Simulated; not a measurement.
# SrHg (Pm-3m): from the cell to its phonons

Task: relax SrHg (Pm-3m), then find its harmonic phonons.

Program: an electronic-structure code. Level of theory: DFT PBEsol, scalar-relativistic, plane waves, PAW; PAW set soft_1. Results are calculated unless marked as measured.

### Step 1. Starting point

The structure is cubic, space group Pm-3m (No. 221). Conventional cell: a = 3.955 Å, b = 3.955 Å, c = 3.955 Å, α = 90.00°, β = 90.00°, γ = 90.00°. Nearest to Sr lie 8 Hg at 3.43 Å. Nearest to Hg lie 8 Sr at 3.43 Å. Farther neighbours are not listed.

Structure file:

```cif
data_structure
_symmetry_space_group_name_H-M 'P 1'
_symmetry_Int_Tables_number 1
_cell_length_a 3.9550
_cell_length_b 3.9550
_cell_length_c 3.9550
_cell_angle_alpha 90.000
_cell_angle_beta 90.000
_cell_angle_gamma 90.000
_cell_volume 61.86
loop_
_atom_site_label
_atom_site_type_symbol
_atom_site_fract_x
_atom_site_fract_y
_atom_site_fract_z
_atom_site_occupancy
Sr1 Sr 0.50000 0.50000 0.50000 1
Hg2 Hg 0.00000 0.00000 0.00000 1
```

### Step 2. Bringing the structure to rest

Harmonic phonons are second derivatives at a point where the forces vanish, and they are wanted at zero stress, so atoms and cell are relaxed first.

The input, input.yaml:

```yaml
crystal:
  lattice:
    - [3.955, 0.0, 0.0]
    - [0.0, 3.955, 0.0]
    - [0.0, 0.0, 3.955]
  atoms:
    - { symbol: Sr, position: [0.5, 0.5, 0.5] }
    - { symbol: Hg, position: [0.0, 0.0, 0.0] }
kpoints:
  mp_grid: { grid: [10, 10, 10] }
hamiltonian:
  xc: pbesol
  pseudopotentials: { kind: paw, paw: { folder: soft_1 }, xc_functional: pbe }
scf:
  occupations: { method: gaussian, width: 0.1 }
output:
  forces: true
  stress: true
  eigenvalues: true
  write_density: true
  write_potential: true
  elf: true
  volumetric_format: npy
relax:
  adjacent_minimum: "off"
  f_tol: 0.005
  max_steps: 80
  cell: { stress_tol: 0.05 }
```

Run with:

```sh
$ dft run input.yaml --threads 4 --pin off --max-ram 10240MiB --backend cpu --events-out ev --progress --plain --runs-dir out
```

Numbers of over 12 decimals in the logs are rounded to 6 here.

What it wrote:

```text
Engine: dft, aarch64-unknown-linux-gnu
Pseudopotentials: kind: paw
Pseudopotential: Sr, paw, valence charge 10, recommended cutoff 420 eV (normal), soft_1/Sr.paw
Pseudopotential: Hg, paw, valence charge 20, recommended cutoff 420 eV (normal), soft_1/Hg.paw
Functional definition: PBEsol
  exchange = pbesol_x
  correlation = pbesol_c
Crystal: 2 atoms, lattice volume = 61.864 Å³
Basis set: ecut = 420 eV, 1213 PW (Γ), exchange–correlation on 54×54×54 points (8 copies of the dense FFT grid, shifted against one another)
Bands: 19, of which v1, the nominal top of the filled ones, is band 15 counted from 1 (14 counted from 0)
Symmetry: 48 space group operations
Space group: Pm-3m (ITA 221), of the structure as read, at distance tolerance 4.0e-5 Å
k-points: 56 of 1000
Non-local potential: Sr, projectors of the file, l = 0: 3, l = 1: 2, l = 2: 2
Non-local potential: Hg, projectors of the file, l = 0: 3, l = 1: 2, l = 2: 2, l = 3: 1
PAW form: soft (Blöchl's): semilocal exchange-correlation on the pseudo side does not see the compensation charge
PAW frozen core: Sr, regenerated for the run's functional, and the local potential with it (the file was generated under x = pbe(κ = 0.804, μ = 0.219515), c = pbe(β = 0.066725))
PAW frozen core: Hg, regenerated for the run's functional, and the local potential with it (the file was generated under x = pbe(κ = 0.804, μ = 0.219515), c = pbe(β = 0.066725))
PAW one-centre angular grid: Sr, 110 points (default); XC on 64 Gauss nodes
PAW one-centre angular grid: Hg, 590 points (default); XC on 64 Gauss nodes
Initial density: superposition of atomic densities (chi_scale 0.1, normalization cell, long waves kept (reshape's long-wave potential 0.00 eV rms))
Initial wavefunctions: pseudopotential atomic-orbital guess
Functional: x = pbesol(κ = 0.804, μ = 0.123457), c = pbesol(β = 0.046)
SCF iter   1: F=—  HF=-17165.991887 eV  |F-HF|=—  |Δ(HF+E_count)|=         —  Δρ=8.82e-2  dr2=9.13e0  ethr=3.10e-3  ⟨swp⟩=7.5  Hψ=6378  notcnv=0
preconditioner: auto → Kerker (q_TF=auto, 2.418 Å⁻¹)  [metal: Δε(μ)=0.043 eV  Ē_g=10.484 eV  σ=0.100 eV  W_gap=0.23  n_scr=18 (ndim 8)  ℏωp=21.1 eV  f_vac=0.000  D(μ)=1.09/eV (n_scr^D=6)]
SCF iter   2: F=—  HF=-17163.868192 eV  |F-HF|=—  |Δ(HF+E_count)|=    2.12e0  Δρ=2.88e-2  dr2=1.36e0  ethr=3.10e-3  ⟨swp⟩=3.0  Hψ=2656  notcnv=0  defer=6
SCF iter   3: F=—  HF=-17163.463294 eV  |F-HF|=—  |Δ(HF+E_count)|=   4.05e-1  Δρ=1.26e-2  dr2=2.40e-1  ethr=3.10e-3  ⟨swp⟩=2.9  Hψ=1951  notcnv=0  defer=7
SCF iter   4: F=—  HF=-17163.373876 eV  |F-HF|=—  |Δ(HF+E_count)|=   8.94e-2  Δρ=3.80e-3  dr2=1.05e-2  ethr=8.01e-4  ⟨swp⟩=3.1  Hψ=1993  notcnv=0  defer=7
SCF iter   5: F=—  HF=-17163.370963 eV  |F-HF|=—  |Δ(HF+E_count)|=   2.91e-3  Δρ=8.21e-4  dr2=5.36e-4  ethr=3.51e-5  ⟨swp⟩=2.0  Hψ=1537  notcnv=0  defer=7
SCF iter   6: F=—  HF=-17163.370980 eV  |F-HF|=—  |Δ(HF+E_count)|=   1.64e-5  Δρ=1.71e-4  dr2=2.55e-5  ethr=1.79e-6  ⟨swp⟩=2.2  Hψ=1578  notcnv=0  defer=7
SCF iter   7: F=—  HF=-17163.370997 eV  |F-HF|=—  |Δ(HF+E_count)|=   1.74e-5  Δρ=3.97e-5  dr2=1.12e-6  ethr=8.51e-8  ⟨swp⟩=2.2  Hψ=1624  notcnv=0  defer=7
SCF iter   8: F=-17163.370997 eV  HF=-17163.370997 eV  |F-HF|=6.05e-9  |Δ(HF+E_count)|=   2.71e-7  Δρ=7.21e-6  dr2=3.01e-8  ethr=3.33e-10  ⟨swp⟩=13.9  Hψ=9279  notcnv=0
SCF 1 converged in 8 iterations: F = -17163.370997 eV  dr2 = 3.01e-8
  greatest PAW one-centre occupation: 1.000 electrons in one spin orbital (limit 2), on the Hg atom at site 1 (counted from 0), in its partial waves of l = 0
relax step   1: F+E_penalty+E_count = -17163.37099724 eV  Δ(F+E_penalty+E_count) = +0.000e0 eV  max|allowed force component| = 5.325e-29 eV/Å  Δτ_max = 0.0000 Å  P = -0.800 GPa  Ω = 61.864 Å³  (8 SCF iters, dr2 threshold 1.00e-7 eV, accepted)
Crystal: 2 atoms, lattice volume = 60.661 Å³
Initial density: handed on by an earlier stage of this run
Initial wavefunctions: those handed on with the density
iter 1 solved again at ethr=1.02e-5 eV; its pass at ethr=3.10e-3 eV (dr2=3.05e-3 eV) is discarded
SCF iter   1: F=—  HF=-17163.376007 eV  |F-HF|=—  |Δ(HF+E_count)|=         —  Δρ=1.49e-3  dr2=3.05e-3  ethr=1.02e-5  ⟨swp⟩=1.3  Hψ=6275  notcnv=0
preconditioner: auto → Kerker (q_TF=auto, 2.426 Å⁻¹)  [metal: Δε(μ)=0.078 eV  Ē_g=12.006 eV  σ=0.100 eV  W_gap=0.39  n_scr=18 (ndim 8)  ℏωp=21.3 eV  f_vac=0.000  D(μ)=1.05/eV (n_scr^D=6)]
SCF iter   2: F=—  HF=-17163.375257 eV  |F-HF|=—  |Δ(HF+E_count)|=   7.50e-4  Δρ=7.35e-4  dr2=8.90e-4  ethr=1.02e-5  ⟨swp⟩=2.4  Hψ=1432  notcnv=0
SCF iter   3: F=—  HF=-17163.374949 eV  |F-HF|=—  |Δ(HF+E_count)|=   3.08e-4  Δρ=2.61e-4  dr2=1.02e-4  ethr=2.97e-6  ⟨swp⟩=2.0  Hψ=1408  notcnv=0
SCF iter   4: F=—  HF=-17163.374931 eV  |F-HF|=—  |Δ(HF+E_count)|=   1.87e-5  Δρ=7.36e-5  dr2=4.70e-6  ethr=3.39e-7  ⟨swp⟩=2.3  Hψ=1488  notcnv=0
SCF iter   5: F=—  HF=-17163.374930 eV  |F-HF|=—  |Δ(HF+E_count)|=   7.95e-7  Δρ=2.26e-5  dr2=3.54e-7  ethr=1.57e-8  ⟨swp⟩=2.0  Hψ=1542  notcnv=0
SCF iter   6: F=-17163.374930 eV  HF=-17163.374930 eV  |F-HF|=4.99e-9  |Δ(HF+E_count)|=   1.30e-8  Δρ=4.75e-6  dr2=1.63e-8  ethr=6.67e-10  ⟨swp⟩=11.8  Hψ=8545  notcnv=0
SCF 2 converged in 6 iterations: F = -17163.374930 eV  dr2 = 1.63e-8
relax step   2: F+E_penalty+E_count = -17163.37492994 eV  Δ(F+E_penalty+E_count) = -3.933e-3 eV  max|allowed force component| = 1.183e-30 eV/Å  Δτ_max = 0.0000 Å  P = -0.196 GPa  Ω = 60.661 Å³  energy of the carried Pulay correction = +1.526e-4 eV  (6 SCF iters, dr2 threshold 2.00e-7 eV, accepted)
Crystal: 2 atoms, lattice volume = 60.280 Å³
Basis set: ecut = 420 eV, 1189 PW (Γ), exchange–correlation on 54×54×54 points (8 copies of the dense FFT grid, shifted against one another)
iter 1 solved again at ethr=6.81e-7 eV; its pass at ethr=3.10e-3 eV (dr2=2.04e-4 eV) is discarded
SCF iter   1: F=—  HF=-17163.375303 eV  |F-HF|=—  |Δ(HF+E_count)|=         —  Δρ=4.82e-4  dr2=3.18e-4  ethr=6.81e-7  ⟨swp⟩=2.2  Hψ=6084  notcnv=0
preconditioner: auto → Kerker (q_TF=auto, 2.429 Å⁻¹)  [metal: Δε(μ)=0.071 eV  Ē_g=12.043 eV  σ=0.100 eV  W_gap=0.36  n_scr=18 (ndim 8)  ℏωp=21.4 eV  f_vac=0.000  D(μ)=1.05/eV (n_scr^D=6)]
SCF iter   2: F=—  HF=-17163.375227 eV  |F-HF|=—  |Δ(HF+E_count)|=   7.58e-5  Δρ=2.37e-4  dr2=9.10e-5  ethr=6.81e-7  ⟨swp⟩=2.0  Hψ=1427  notcnv=0
SCF iter   3: F=—  HF=-17163.375207 eV  |F-HF|=—  |Δ(HF+E_count)|=   2.03e-5  Δρ=8.46e-5  dr2=1.10e-5  ethr=3.03e-7  ⟨swp⟩=2.0  Hψ=1413  notcnv=0
SCF iter   4: F=—  HF=-17163.375203 eV  |F-HF|=—  |Δ(HF+E_count)|=   4.07e-6  Δρ=2.56e-5  dr2=5.51e-7  ethr=3.68e-8  ⟨swp⟩=2.1  Hψ=1422  notcnv=0
SCF iter   5: F=-17163.375202 eV  HF=-17163.375202 eV  |F-HF|=1.61e-8  |Δ(HF+E_count)|=   1.11e-7  Δρ=7.77e-6  dr2=4.17e-8  ethr=3.21e-10  ⟨swp⟩=11.5  Hψ=8563  notcnv=0
SCF 3 converged in 5 iterations: F = -17163.375202 eV  dr2 = 4.17e-8
relax step   3: F+E_penalty+E_count = -17163.37520237 eV  Δ(F+E_penalty+E_count) = -2.724e-4 eV  max|allowed force component| = 7.231e-31 eV/Å  Δτ_max = 0.0000 Å  P = +0.009 GPa  Ω = 60.280 Å³  energy of the carried Pulay correction = +2.015e-4 eV  (5 SCF iters, dr2 threshold 9.62e-8 eV, accepted)
Initial wavefunctions: pseudopotential atomic-orbital guess (no wavefunctions were taken with the density)
iter 1 solved again at ethr=9.28e-7 eV; its pass at ethr=3.10e-3 eV (dr2=2.78e-4 eV) is discarded
SCF iter   1: F=—  HF=-17163.374995 eV  |F-HF|=—  |Δ(HF+E_count)|=         —  Δρ=3.72e-5  dr2=1.54e-7  ethr=9.28e-7  ⟨swp⟩=4.2  Hψ=8986  notcnv=0
eigensolver tolerance schedule: the retry pair's looser diagonalisation over-reported the residual by 1802.35 of it (diagonalisation noise at 1.17 of the residual, at the tolerance the schedule requests for it); recorded, not acted on — ethr = c·dr2/N_el stays at c = 1.0e-1
preconditioner: auto → Kerker (q_TF=auto, 2.429 Å⁻¹)  [metal: Δε(μ)=0.071 eV  Ē_g=12.054 eV  σ=0.100 eV  W_gap=0.36  n_scr=18 (ndim 8)  ℏωp=21.4 eV  f_vac=0.000  D(μ)=1.05/eV (n_scr^D=6)]
SCF iter   2: F=—  HF=-17163.375005 eV  |F-HF|=—  |Δ(HF+E_count)|=   1.06e-5  Δρ=2.02e-5  dr2=5.55e-8  ethr=5.15e-10  ⟨swp⟩=2.8  Hψ=2233  notcnv=0
SCF iter   3: F=—  HF=-17163.375005 eV  |F-HF|=—  |Δ(HF+E_count)|=   3.81e-8  Δρ=2.75e-6  dr2=4.43e-9  ethr=1.85e-10  ⟨swp⟩=2.5  Hψ=1655  notcnv=0
SCF iter   4: F=—  HF=-17163.375005 eV  |F-HF|=—  |Δ(HF+E_count)|=  1.49e-10  Δρ=1.03e-6  dr2=1.24e-9  ethr=1.48e-11  ⟨swp⟩=2.2  Hψ=1736  notcnv=0
SCF iter   5: F=—  HF=-17163.375005 eV  |F-HF|=—  |Δ(HF+E_count)|=  3.02e-10  Δρ=2.44e-7  dr2=3.21e-11  ethr=4.15e-12  ⟨swp⟩=2.7  Hψ=1623  notcnv=0
SCF iter   6: F=-17163.375005 eV  HF=-17163.375005 eV  |F-HF|=3.64e-12  |Δ(HF+E_count)|=  3.64e-12  Δρ=5.62e-8  dr2=9.60e-13  ethr=1.00e-12  ⟨swp⟩=8.0  Hψ=5571  notcnv=0
SCF 4 converged in 6 iterations: F = -17163.375005 eV  dr2 = 9.60e-13
relax step   4: F+E_penalty+E_count = -17163.37500542 eV  Δ(F+E_penalty+E_count) = +1.970e-4 eV  max|allowed force component| = 9.203e-31 eV/Å  Δτ_max = 0.0000 Å  P = +0.009 GPa  Ω = 60.280 Å³  stress off target by 8.58e-3 GPa  SCF on the basis re-selected at this cell (its energy is not comparable with the rows above)  (6 SCF iters)
basis re-selected at this cell: Δ(F+E_penalty+E_count) = +1.970e-4 eV, ΔP = -0.001 GPa vs the last step (what re-selecting the basis moved, of the pressure what is left beyond the Pulay correction that the steps carried, after the strain that the cell walked since its last selection, with what the two solves' SCF thresholds leave and, on support functions, any second-order correction that the steps lacked; it is no m [...]
SCF converged after 6 iterations
Free energy (F): -17163.375005 eV
Harris-Foulkes:  -17163.375005 eV  (|F-HF|=3.64e-12)
Internal energy: -17163.369754 eV  (E = F + TS)
E sigma→0 (E₀):  -17163.372380 eV
Entropy (-TS):   -0.005251 eV (-2.626 meV/atom)
Fermi energy:    10.716389 eV
--- Per-component energies (eV) ---
  E_band       = -550.522916
  E_kinetic    = 807.980060
  E_local      = -3750.882665  (includes V_loc(G=0)·N_el)
  E_nonlocal   = 319.707749
  E_hartree    = 1488.878328
  E_xc         = -382.970655
  E_vxc        = -404.780753  (∫ρ·V_xc dr)
  E_paw        = -12452.545316  (= ΣΔE_a)
  E_vpaw       = -500.304452  (= ΣTr[D̂ρ^β])
  E_aug_tail   = 0.000436  (compensation charges beyond the density's cutoff)
  E_ewald      = -3194.000748
  E_core_change = 0.463058  (= ΣΔE_core)
  E_smearing   = -0.005251  (= −TS)
  E_closure    = -0.000000  (closes the sum)
  Σ components = -17163.375005   (vs F -17163.375005, Δ=0.00e0)
--- Forces (eV/Å), atoms counted from 1 ---
  atom   1  Sr    -0.00000000     0.00000000     0.00000000
  atom   2  Hg     0.00000000     0.00000000     0.00000000
  max |Σ_I F_I| component: 2.37e-30 eV/Å
--- Stress (GPa, compression-positive) ---
        0.008584      -0.000000       0.000000
       -0.000000       0.008584       0.000000
        0.000000       0.000000       0.008584
  P = ⅓ Tr σ = 0.0086 GPa (0.086 kbar)
--- Band table (eV; the first three rows and the last of 56) ---
  k-point 0: bands = [... 11 lower, 3.7200, 3.7200, 3.8105, 12.3441, 12.3441, 14.9350, 14.9350, 14.9350]
  k-point 1: bands = [... 11 lower, 3.7135, 3.7228, 3.9358, 12.1366, 12.3480, 14.5025, 14.5468, 14.5468]
  k-point 2: bands = [... 11 lower, 3.6968, 3.7303, 4.3077, 11.2533, 12.3585, 13.9341, 13.9341, 14.4812]
  k-point 55: bands = [... 11 lower, 3.9792, 3.9792, 8.2974, 9.7850, 9.7850, 9.7850, 16.1672, 16.1672]
--- Relaxed structure (3 steps of the walk, 3 accepted, 1 SCFs on fresh bases) ---
  F+E_penalty+E_count = -17163.37500542 eV   max|allowed force component| = 9.203e-31 eV/Å   (the final SCF, on the basis selected at the relaxed cell)
  cell:  # Å, volume = 60.2804 Å³
    - [3.920957, 0, 0]
    - [0, 3.920957, 0.0]
    - [0, 0.0, 3.920957]
  atoms:
    - { symbol: Sr, position: [0.5, 0.5, 0.5] }
    - { symbol: Hg, position: [0, 0, 0] }
```

It took 5.3 s on 4 threads of Arm Neoverse V1, shared host; peak memory 0.39 GiB; 19 s of CPU time.

Relaxation path:

```csv
step,energy less that of the first step (eV),largest force component (eV/Å),pressure (GPa),volume (Å³)
1,0.0000,0.0000,-0.80,61.86
2,-0.0039,0.0000,-0.20,60.66
3,-0.0042,0.0000,0.01,60.28
4*,-0.0040,0.0000,0.01,60.28
```

Relaxation steps marked * repeat the geometry before them on a plane-wave basis chosen anew for their cell, so energy and pressure can jump there.

Forces are held to the 48 operations that the run works with; a distortion that breaks them can't arise in this run.

```csv
"conventional cell, symmetrised",before,after,change
a (Å),3.955,3.921,-0.9 %
b (Å),3.955,3.921,-0.9 %
c (Å),3.955,3.921,-0.9 %
volume (Å³/atom),30.93,30.14,-2.6 %
```

The relaxed structure:

```
Sr Hg
1.0
     3.92096    0.00000    0.00000
     0.00000    3.92096    0.00000
     0.00000    0.00000    3.92096
Sr Hg
1 1
Cartesian
  1.9605 1.9605 1.9605
  0.0000 0.0000 0.0000
```

Numbers from this step:

```yaml
pressure: 0.008584 GPa
volume_per_atom: 30.14 Å³
gap_on_the_k_mesh: 0 eV
```

ELF in the ac plane at fractional y = 0.500, with atoms of Sr within 0.2 Å of it. It is the smooth field of the valence electrons, not physical close to the nuclei.

Ten even steps from '0' (0.05) to '9' (0.84), each cell a mean:
```
22221000001222
22210000000122
22100234310012
11003789862001
10027999996100
00059964798300
00169820499400
00059952698300
00038998997200
11014899973001
21001356520012
22100001000122
22211000001222
22221000011222
```
Columns run along a (3.9 Å), rows up along c (3.9 Å). Atoms in or near the plane, at fractional coordinates: Sr at (0.50, 0.50).

Electrostatic potential energy in the ac plane at fractional y = 0.500, with atoms of Sr within 0.2 Å of it. With pseudopotentials it is smooth inside the atoms' cores, unlike the true potential.

Ten even steps from '_' (-137 eV) to '@' (14 eV), each cell a mean:
```
@@@@@@@@@@@@@@@@@@@@@@@@@@@@
@@@@@@@@@@@@@@@@@@@@@@@@@@@@
@@@@@@@@@@@@@@@@@@@@@@@@@@@@
@@@@@@@@@@%%%%%%%%@@@@@@@@@@
@@@@@@@@%%##++==++%%@@@@@@@@
@@@@@@@@%%==..__..++%%@@@@@@
@@@@@@@@##::______==%%@@@@@@
@@@@@@@@##--____..++%%@@@@@@
@@@@@@@@%%**--::==##%%@@@@@@
@@@@@@@@@@%%####%%%%@@@@@@@@
@@@@@@@@@@@@@@@@@@@@@@@@@@@@
@@@@@@@@@@@@@@@@@@@@@@@@@@@@
@@@@@@@@@@@@@@@@@@@@@@@@@@@@
@@@@@@@@@@@@@@@@@@@@@@@@@@@@
```
Columns run along a (3.9 Å; values clipped at the 3rd and 97th percentile), rows up along c (3.9 Å). Atoms in or near the plane, at fractional coordinates: Sr at (0.50, 0.50).

Valence density in the ac plane at fractional y = 0.500, with atoms of Sr within 0.2 Å of it. It is the smooth field of the valence electrons, not physical close to the nuclei.

Ten even steps from '0' (0.0 e/Å³) to '9' (2.6 e/Å³), each cell a mean:
```
00000000000000
00000000000000
00000001000000
00000233310000
00002578741000
00014899973000
00015986983100
00014998973000
00002699852000
00001245420000
00000011100000
00000000000000
00000000000000
00000000000000
```
Columns run along a (3.9 Å), rows up along c (3.9 Å). Atoms in or near the plane, at fractional coordinates: Sr at (0.50, 0.50).

In this step the volume went from 30.93 to 30.14 Å³/atom.

### Step 3. Tight relaxation

Phonons need a cell at rest on their own settings, so the relaxation is repeated with tight tolerances on forces and stress, using the mesh and the filling of the phonon run that follows.

The input, input.yaml:

```yaml
crystal:
  lattice:
    - [3.9209565613, 0.0, 0.0]
    - [0.0, 3.9209565613, 0.0]
    - [0.0, 0.0, 3.9209565613]
  atoms:
    - { symbol: Sr, position: [0.5, 0.5, 0.5] }
    - { symbol: Hg, position: [0.0, 0.0, 0.0] }
kpoints:
  mp_grid: { grid: [12, 12, 12] }
hamiltonian:
  xc: pbesol
  pseudopotentials: { kind: paw, paw: { folder: soft_1 }, xc_functional: pbe }
scf:
  occupations: { method: methfessel_paxton, width: 0.2 }
output:
  forces: true
  stress: true
  eigenvalues: true
relax:
  adjacent_minimum: "off"
  f_tol: 0.001
  max_steps: 60
  cell: { stress_tol: 0.01 }
```

What it wrote:

```text
[...]
Crystal: 2 atoms, lattice volume = 60.280 Å³
Basis set: ecut = 420 eV, 1189 PW (Γ), exchange–correlation on 54×54×54 points (8 copies of the dense FFT grid, shifted against one another)
Bands: 19, of which v1, the nominal top of the filled ones, is band 15 counted from 1 (14 counted from 0)
Symmetry: 48 space group operations
[...]
k-points: 84 of 1728
[...]
k-point 83: bands = [... 11 lower, 4.0067, 4.0067, 8.3313, 9.8101, 9.8101, 9.8101, 16.2132, 16.2132]
--- Relaxed structure (3 steps of the walk, 3 accepted, 1 SCFs on fresh bases) ---
[...]
cell:  # Å, volume = 60.1442 Å³
    - [3.918000, 0, 0.0]
    - [0, 3.918000, 0]
    - [0, 0, 3.918000]
  atoms:
    - { symbol: Sr, position: [0.5, 0.5, 0.5] }
    - { symbol: Hg, position: [0, 0, 0] }
[key lines of the parts left out:]
SCF converged after 6 iterations
Free energy (F): -17163.357529 eV
Fermi energy:    10.762236 eV
P = ⅓ Tr σ = 0.0000 GPa (0.000 kbar)
```

Elapsed: 6.5 s, on 4 threads; peak memory 0.41 GiB; 24 s of CPU time.

Little changed from the start: no atom moved by 0.005 Å and no cell edge by 0.1 %.

Numbers from this step:

* pressure: 3.11e-7 GPa
* volume per atom: 30.07 Å³

The forces vanish by symmetry and the pressure is 0.000 GPa, within the tolerances set. The cell now holds 30.07 Å³/atom.

[end of part 1 of 2]

[Logs are printed without paths, hosts, clocks, repeated set-up lines and the standing remarks that a program may print on its own settings, such as how far it seeks lower states.]

[Hosts, paths, dates, database ids (printed as entryN), source tags and the programs' standing remarks are cut or masked in the printed files.]
